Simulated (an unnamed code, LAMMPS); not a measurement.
**Structural relaxation of ionic liquid EMIM+ TFSI- with water on MgO(100), from a frame at 350 K (162 atoms)**

How does ionic liquid EMIM+ TFSI- with water on MgO(100), from a frame at 350 K (162 atoms) relax, and what do bonds, charges and levels look like afterwards?

Method: Kohn-Sham DFT, RPBE+D4, PAW (set soft_2), plane waves, in the unnamed code.

This is a report of a sequence of runs, with most program output left out.

### Step 1. Starting point

The cell holds 162 atoms: 24 Mg, 40 O, 24 C, 9 N, 41 H, 6 S and 18 F. Its edges and angles: a = 8.420 Å, b = 8.420 Å, c = 26.488 Å, α = 90.0°, β = 90.0°, γ = 90.0°. It derives from MgO (MgO(100), 3 layers, 2 x 2 surface cells, a = 4.21 A). 3 EMIM+, 3 TFSI-, 4 H2O placed at random, at 1.48 g/cm³, on a fixed slab of MgO(100), 3 layers, 2 x 2 surface cells, a = 4.21 Å, filling the gap to the slab's periodic image; overlaps pushed apart, then 10 ps at 700 K with MMFF94 bonds, angles, torsions, charges and radii (Halgren, J. Comput. Chem. 17, 490 (1996)) in harmonic and 12-6 forms; SPC/E water (Berendsen, Grigera and Straatsma, J. Phys. Chem. 91, 6269 (1987)); UFF radii (Rappe et al., J. Am. Chem. Soc. 114, 10024 (1992)) and scaled formal charges on the fixed solid; charges of ions scaled by 0.8. Snapshot after 30 ps at 350 K and fixed volume. Regions: solid, 48 atoms (24 Mg and 24 O); liquid, 114 atoms (24 C, 9 N, 41 H, 6 S, 16 O and 18 F).

What the set-up can't give: The network of contacts between molecules at the start is that of the classical potential that made the cell. Only the Γ point is sampled, in a cell whose shortest periodic width is 8 Å.

### Step 2. The classical run that made the cell

A classical potential makes the cell.

This step: classical MD, MMFF94 bonds, angles, torsions, charges and radii (Halgren, J. Comput. Chem. 17, 490 (1996)) in harmonic and 12-6 forms; SPC/E water (Berendsen, Grigera and Straatsma, J. Phys. Chem. 91, 6269 (1987)); UFF radii (Rappe et al., J. Am. Chem. Soc. 114, 10024 (1992)) and scaled formal charges on the fixed solid; charges of ions scaled by 0.8 (LAMMPS 22 Jul 2025 - Update 4).

File in.lmp:

```
# ionic liquid EMIM+ TFSI- with water on MgO(100)
units real
atom_style full
boundary p p p
bond_style harmonic
angle_style harmonic
dihedral_style opls
improper_style harmonic
special_bonds lj 0 0 0.5 coul 0 0 0.75
read_data data.lmp
group solid id <= 48
group liq subtract all solid
fix hold solid setforce 0 0 0
neigh_modify exclude group solid solid
neigh_modify delay 0 every 1 check yes one 4000
comm_modify cutoff 12.0
timestep 0.5
thermo_style custom step time temp pe press density
compute tl liq temp
thermo_modify temp tl
thermo_modify norm yes
# push overlapping molecules apart
pair_style soft 2.6
pair_coeff * * 0.0
variable a equal ramp(1,60)
fix ad all adapt 1 pair soft a * * v_a
velocity liq create 700 261896 mom yes dist gaussian
fix lim liq nve/limit 0.03
fix lan liq langevin 700 700 50 261897 zero yes
thermo 1000
run 3000 post no
unfix ad
pair_style lj/cut/coul/long 7.6
pair_modify mix arithmetic
# [... 32 lines left out ...]
compute msd liq msd com yes
thermo 7500
fix md liq nvt temp 350 350 100
run 30000 post no
print "== T350: mean square displacement over the hold $(c_msd[4]:%.2f) A^2"
unfix md
uncompute msd
write_dump all custom T350.dump id type xs ys zs modify sort id
```

On the command line:

```sh
lmp -in in.lmp -log none -nocite
```

The input also reads data.lmp (atoms, bonds and types; not printed here).

### Step 3. Single point at the start

A single point comes first, to see the forces before anything moves.

File input.yaml:

```yaml
crystal:
  lattice:
    - [8.42, 0.0, 0.0]
    - [0.0, 8.42, 0.0]
    - [0.0, 0.0, 26.48848]
  atoms:
    - { symbol: Mg, position: [0.0, 0.0, 0.0] }
    - { symbol: O, position: [0.25, 0.0, 0.0] }
    - { symbol: Mg, position: [0.0, 0.25, 0.07947] }
    - { symbol: O, position: [0.25, 0.25, 0.07947] }
    - { symbol: Mg, position: [0.25, 0.0, 0.07947] }
    - { symbol: O, position: [0.0, 0.0, 0.07947] }
    - { symbol: Mg, position: [0.25, 0.25, 0.0] }
    - { symbol: O, position: [0.0, 0.25, 0.0] }
    - { symbol: Mg, position: [0.0, 0.0, 0.15894] }
    - { symbol: O, position: [0.25, 0.0, 0.15894] }
    - { symbol: Mg, position: [0.25, 0.25, 0.15894] }
    - { symbol: O, position: [0.0, 0.25, 0.15894] }
    - { symbol: Mg, position: [0.0, 0.5, 0.0] }
    - { symbol: O, position: [0.25, 0.5, 0.0] }
    - { symbol: Mg, position: [0.0, 0.75, 0.07947] }
    - { symbol: O, position: [0.25, 0.75, 0.07947] }
    - { symbol: Mg, position: [0.25, 0.5, 0.07947] }
    - { symbol: O, position: [0.0, 0.5, 0.07947] }
    - { symbol: Mg, position: [0.25, 0.75, 0.0] }
    - { symbol: O, position: [0.0, 0.75, 0.0] }
    - { symbol: Mg, position: [0.0, 0.5, 0.15894] }
    - { symbol: O, position: [0.25, 0.5, 0.15894] }
    - { symbol: Mg, position: [0.25, 0.75, 0.15894] }
    - { symbol: O, position: [0.0, 0.75, 0.15894] }
    - { symbol: Mg, position: [0.5, 0.0, 0.0] }
    - { symbol: O, position: [0.75, 0.0, 0.0] }
    - { symbol: Mg, position: [0.5, 0.25, 0.07947] }
    - { symbol: O, position: [0.75, 0.25, 0.07947] }
    - { symbol: Mg, position: [0.75, 0.0, 0.07947] }
    - { symbol: O, position: [0.5, 0.0, 0.07947] }
    - { symbol: Mg, position: [0.75, 0.25, 0.0] }
    - { symbol: O, position: [0.5, 0.25, 0.0] }
    [... 124 atom lines left out ...]
    - { symbol: O, position: [0.78147, 0.28856, 0.25262] }
    - { symbol: H, position: [0.75655, 0.24783, 0.28718] }
    - { symbol: H, position: [0.84706, 0.38718, 0.25539] }
    - { symbol: O, position: [0.90547, 0.58224, 0.2499] }
    - { symbol: H, position: [0.81318, 0.587, 0.22618] }
    - { symbol: H, position: [0.91163, 0.68344, 0.26956] }
kpoints:
  mp_grid: { grid: [1, 1, 1] }
hamiltonian:
  xc: rpbe
  dispersion: d4
scf:
  occupations: { method: fixed }
output:
  forces: true
  stress: true
  populations: intrinsic
  dos:
    method: { smearing: { sigma: 0.15 } }
    de: 0.1
    projected:
      site_lists:
        C: [C]
        F: [F]
        H: [H]
        Mg: [Mg]
        "N": ["N"]
        solid: [0, 1, 2, 3, 4, 5, 6, 7, 8, 9, 10, 11, 12, 13, 14, 15, 16, 17, 18, 19, 20, 21, 22, 23, 24, 25, 26, 27, 28, 29, 30, 31, 32, 33, 34, 35, 36, 37, 38, 39, 40, 41, 42, 43, 44, 45, 46, 47]
  eigenvalues: true
```

On the command line:

```sh
dft run input.yaml --threads 4 --pin off --max-ram 8192MiB --backend cpu --events-out ev --progress --plain --runs-dir out
```

Run time: 29 s. Hardware: 4 threads of Intel Xeon Platinum 8559C (Emerald Rapids), shared host; peak memory 3.1 GiB.

The run gave:

```
free energy                                      : -99275.1517 eV
free energy per atom                             : -612.8096 eV/atom
SCF cycles                                       : 11
pressure                                         : 1.483 GPa
r.m.s. force component                           : 0.9524 eV/Å
longest force                                    : 5.902 eV/Å
Fermi energy                                     : 3.288 eV
gap (highest filled to lowest empty level) : 2.15 eV
```

The r.m.s. force component of 0.95 eV/Å and the pressure of 1.5 GPa set the starting point.

Neighbours are counted within 1.21 Å (H-O), 1.34 Å (H-C), 2.42 Å (O-Mg), 1.88 Å (O-S), 1.85 Å (C-C), 1.62 Å (C-F), 1.79 Å (C-N), 2.21 Å (C-S), 2.02 Å (N-S), cutoffs set anew for this text.

Length of the force by element and coordination:

```tsv
element	coordination	atoms	mean length of the force (eV/Å)	spread	least	most
C	all	24	2.58	1.06	0.877	5.90
C	3	9	2.88	1.33	0.877	5.90
C	4	15	2.40	0.816	0.986	4.07
F	all	18	1.21	0.809	0.370	3.41
H	all	41	0.989	0.505	0.196	2.39
Mg	all	24	0.352	0.241	0.0213	0.957
Mg	5	16	0.472	0.201	0.266	0.957
Mg	6	8	0.111	0.0849	0.0213	0.247
N	all	9	2.17	0.503	1.26	2.94
N	2	3	2.09	0.688	1.26	2.94
N	3	6	2.21	0.372	1.75	2.90
O	all	40	0.728	0.640	0.0603	3.29
O	1	12	1.42	0.704	0.552	3.29
O	2	4	0.712	0.260	0.394	1.08
O	5	16	0.519	0.200	0.144	0.883
O	6	8	0.112	0.0391	0.0603	0.178
S	all	6	3.59	0.469	2.70	4.02
```

### Step 4. Relaxation

The atoms are relaxed in the fixed cell, aiming at the force tolerance of the input.

input.yaml, the sections that differ from step 3:

```yaml
output:
  forces: true
relax:
  f_tol: 0.03
  max_steps: 200
# crystal, kpoints, hamiltonian, scf: as in step 3
```

It took 8.8 min on 4 threads; peak memory 2.8 GiB; 33 min of CPU time.

Step by step (22 of 39):

```tsv
step	energy less that of the first step (eV)	largest force component (eV/Å)
1	0.0000	5.4713
3	-6.7142	1.6553
5	-7.9568	0.6227
6	-8.1587	1.2864
8	-8.5782	0.4310
10	-8.7223	1.7324
12	-8.8684	0.3451
14	-8.9288	0.7960
15	-8.9834	0.1767
17	-9.0369	0.2347
19	-9.0772	0.1328
21	-9.0968	0.2303
23	-9.1271	0.5463
25	-9.1622	0.6005
26	-9.1937	0.7320
28	-9.2379	0.6956
30	-9.2713	0.5014
32	-9.2982	0.1948
34	-9.3078	0.0595
35	-9.3106	0.0551
37	-9.3137	0.0484
39	-9.3149	0.0274
```

The atoms that moved most (Å):

```tsv
atom	dx	dy	dz	length
F134	1.329	1.562	1.839	2.754
F135	1.443	1.588	0.879	2.319
O130	0.482	0.587	2.016	2.155
C132	1.160	1.260	1.206	2.095
H82	1.326	-1.091	-1.199	2.094
O131	0.890	0.976	1.318	1.865
F133	1.063	1.157	0.999	1.862
F143	-0.128	-0.086	-1.825	1.831
```

The relaxation changed the energy by -57.5 meV/atom, and atoms moved by 0.99 Å r.m.s., 2.8 Å at most.

### Step 5. Distances and neighbours after relaxation

Bonds before and after, by the cutoffs listed below:

```tsv
pair	bonds before	bonds after	mean before (Å)	mean after (Å)	spread before (Å)	spread after (Å)
H-O	8	8	1.000	0.988	0.000	0.023
H-C	33	33	1.092	1.091	0.030	0.007
O-Mg	131	133	2.115	2.124	0.068	0.065
O-S	12	12	1.459	1.456	0.019	0.003
C-C	6	6	1.438	1.446	0.087	0.079
C-F	18	18	1.358	1.350	0.033	0.005
C-N	18	18	1.382	1.399	0.046	0.053
C-S	6	6	1.832	1.893	0.035	0.015
N-S	6	6	1.565	1.603	0.027	0.007
```

Density 1.96 g/cm³, 11.59 Å³ an atom.

g(r), total and by pair (bins of 0.2 Å):

```tsv
r (Å)	total	H-H	H-O	H-C	H-Mg	H-F	H-N
0.90	0.36	0.00	2.88	0.00	0.00	0.00	0.00
1.10	1.74	0.00	0.86	21.70	0.00	0.00	0.00
1.30	1.03	0.00	0.00	0.00	0.00	0.00	0.00
1.50	0.69	1.15	0.18	0.00	0.00	0.00	0.00
1.70	0.49	5.99	0.16	0.00	0.00	0.00	0.00
1.90	0.14	0.27	0.25	0.00	0.00	0.00	0.00
2.10	2.45	0.22	0.41	2.42	0.32	0.00	12.15
2.30	0.37	0.17	0.58	0.92	0.00	0.00	0.00
2.50	0.68	2.70	0.60	0.46	0.36	1.00	0.00
2.70	0.86	2.19	1.01	0.72	0.41	1.52	1.32
2.90	1.61	1.50	0.38	1.93	0.73	1.19	0.75
3.10	1.13	1.51	0.76	0.70	0.16	0.95	0.42
3.30	0.74	0.81	0.54	2.31	0.29	1.03	1.51
3.50	0.72	1.09	0.71	1.11	0.69	0.81	0.52
3.70	1.21	0.91	0.84	1.17	0.38	0.52	0.00
3.90	0.71	1.04	0.86	0.99	0.35	1.27	1.34
4.10	0.79	1.00	0.78	1.76	0.27	1.21	1.91
4.30	0.99	1.50	0.78	1.03	0.65	1.97	1.66
4.50	0.79	1.01	0.52	1.24	0.75	1.05	1.60
4.70	1.67	0.73	1.06	0.86	0.58	1.56	1.49
4.90	0.83	0.85	0.80	1.01	0.51	1.60	0.50
5.10	1.38	1.10	0.70	1.35	0.79	1.52	1.02
5.30	1.00	1.04	0.86	1.32	0.57	1.12	1.22
5.50	0.77	0.87	0.93	1.30	0.53	1.38	1.07
5.70	0.81	0.85	0.93	0.66	0.85	1.41	1.01
5.90	0.97	0.84	0.77	0.98	0.68	1.20	1.16
6.10	0.92	1.44	1.04	0.90	0.65	1.11	1.25
6.30	1.26	1.07	0.90	0.84	0.92	1.21	0.82
```

Bonds by pair of elements; cutoffs follow the first minimum of g(r), held within bounds set by covalent radii, and pairs that aren't listed don't count as bonded (cutoffs were set anew for this text, so counts can differ from the run's own analysis):

```tsv
pair A-B	cutoff (Å)	bonds	mean length (Å)	spread (Å)	shortest (Å)	B about A	A about B
H-O	1.21	8	0.988	0.023	0.973	0.195	0.2
H-C	1.34	33	1.09	0.007	1.08	0.805	1.38
O-Mg	2.75	133	2.12	0.065	2.04	3.33	5.54
O-S	1.88	12	1.46	0.003	1.45	0.3	2
C-C	1.85	6	1.45	0.079	1.37	0.5	0.5
C-F	1.62	18	1.35	0.005	1.34	0.75	1
C-N	1.79	18	1.40	0.053	1.34	0.75	2
C-S	2.21	6	1.89	0.015	1.88	0.25	1
N-S	2.02	6	1.60	0.007	1.59	0.667	1
```

How many atoms have how many bonded neighbours:

```tsv
element	mean	1	2	3	4	5	6
C	3.62	0	0	9	15	0	0
F	1	18	0	0	0	0	0
H	1	41	0	0	0	0	0
Mg	5.54	0	0	0	0	11	13
N	2.67	0	3	6	0	0	0
O	3.83	10	3	3	0	16	8
S	4	0	0	0	6	0	0
```

Bond angles (no mean is given where the spread exceeds 20°):

```tsv
angle	count	mean (°)	spread (°)
O-Mg-O	305	-	-
Mg-O-Mg	280	-	-
H-C-N	27	115	8
H-C-H	21	109	1
C-C-H	21	117	9.3
```

Bond length by coordination (bonds to H left out):

```tsv
element	coordination	atoms	mean bond length (Å)
C	3	9	1.36
C	4	15	1.49
Mg	5	11	2.10
Mg	6	13	2.14
N	2	3	1.60
N	3	6	1.40
O	1	10	1.46
O	2	2	1.96
O	3	3	2.36
O	5	16	2.12
O	6	8	2.11
```

Rings of the network by King's shortest-path rule, up to 12 atoms, one path for each pair of neighbours; H, halogens, alkali and alkaline-earth atoms are left out, and the last column divides by all other atoms, bonded or not:

```tsv
ring size (atoms)	rings	per network atom
5	3	0.038
```

By these cutoffs 62 % of C atoms have 4, all F atoms have 1, all H atoms have 1 and 54 % of Mg atoms have 6 bonded neighbours. All rings counted have 5 atoms.

[end of part 1 of 2]

[Logs are printed without paths, hosts, clocks, repeated set-up lines and the standing remarks that a program may print on its own settings, such as how far it seeks lower states.]

[Hosts, paths, dates, database ids (printed as entryN), source tags and the programs' standing remarks are cut or masked in the printed files.]

[The MMFF94 radii named for the starting cell were scaled by 0.96; in molecules described by MMFF94, hydrogen bound to N, O or S took a small fixed 12-6 site in their place.]
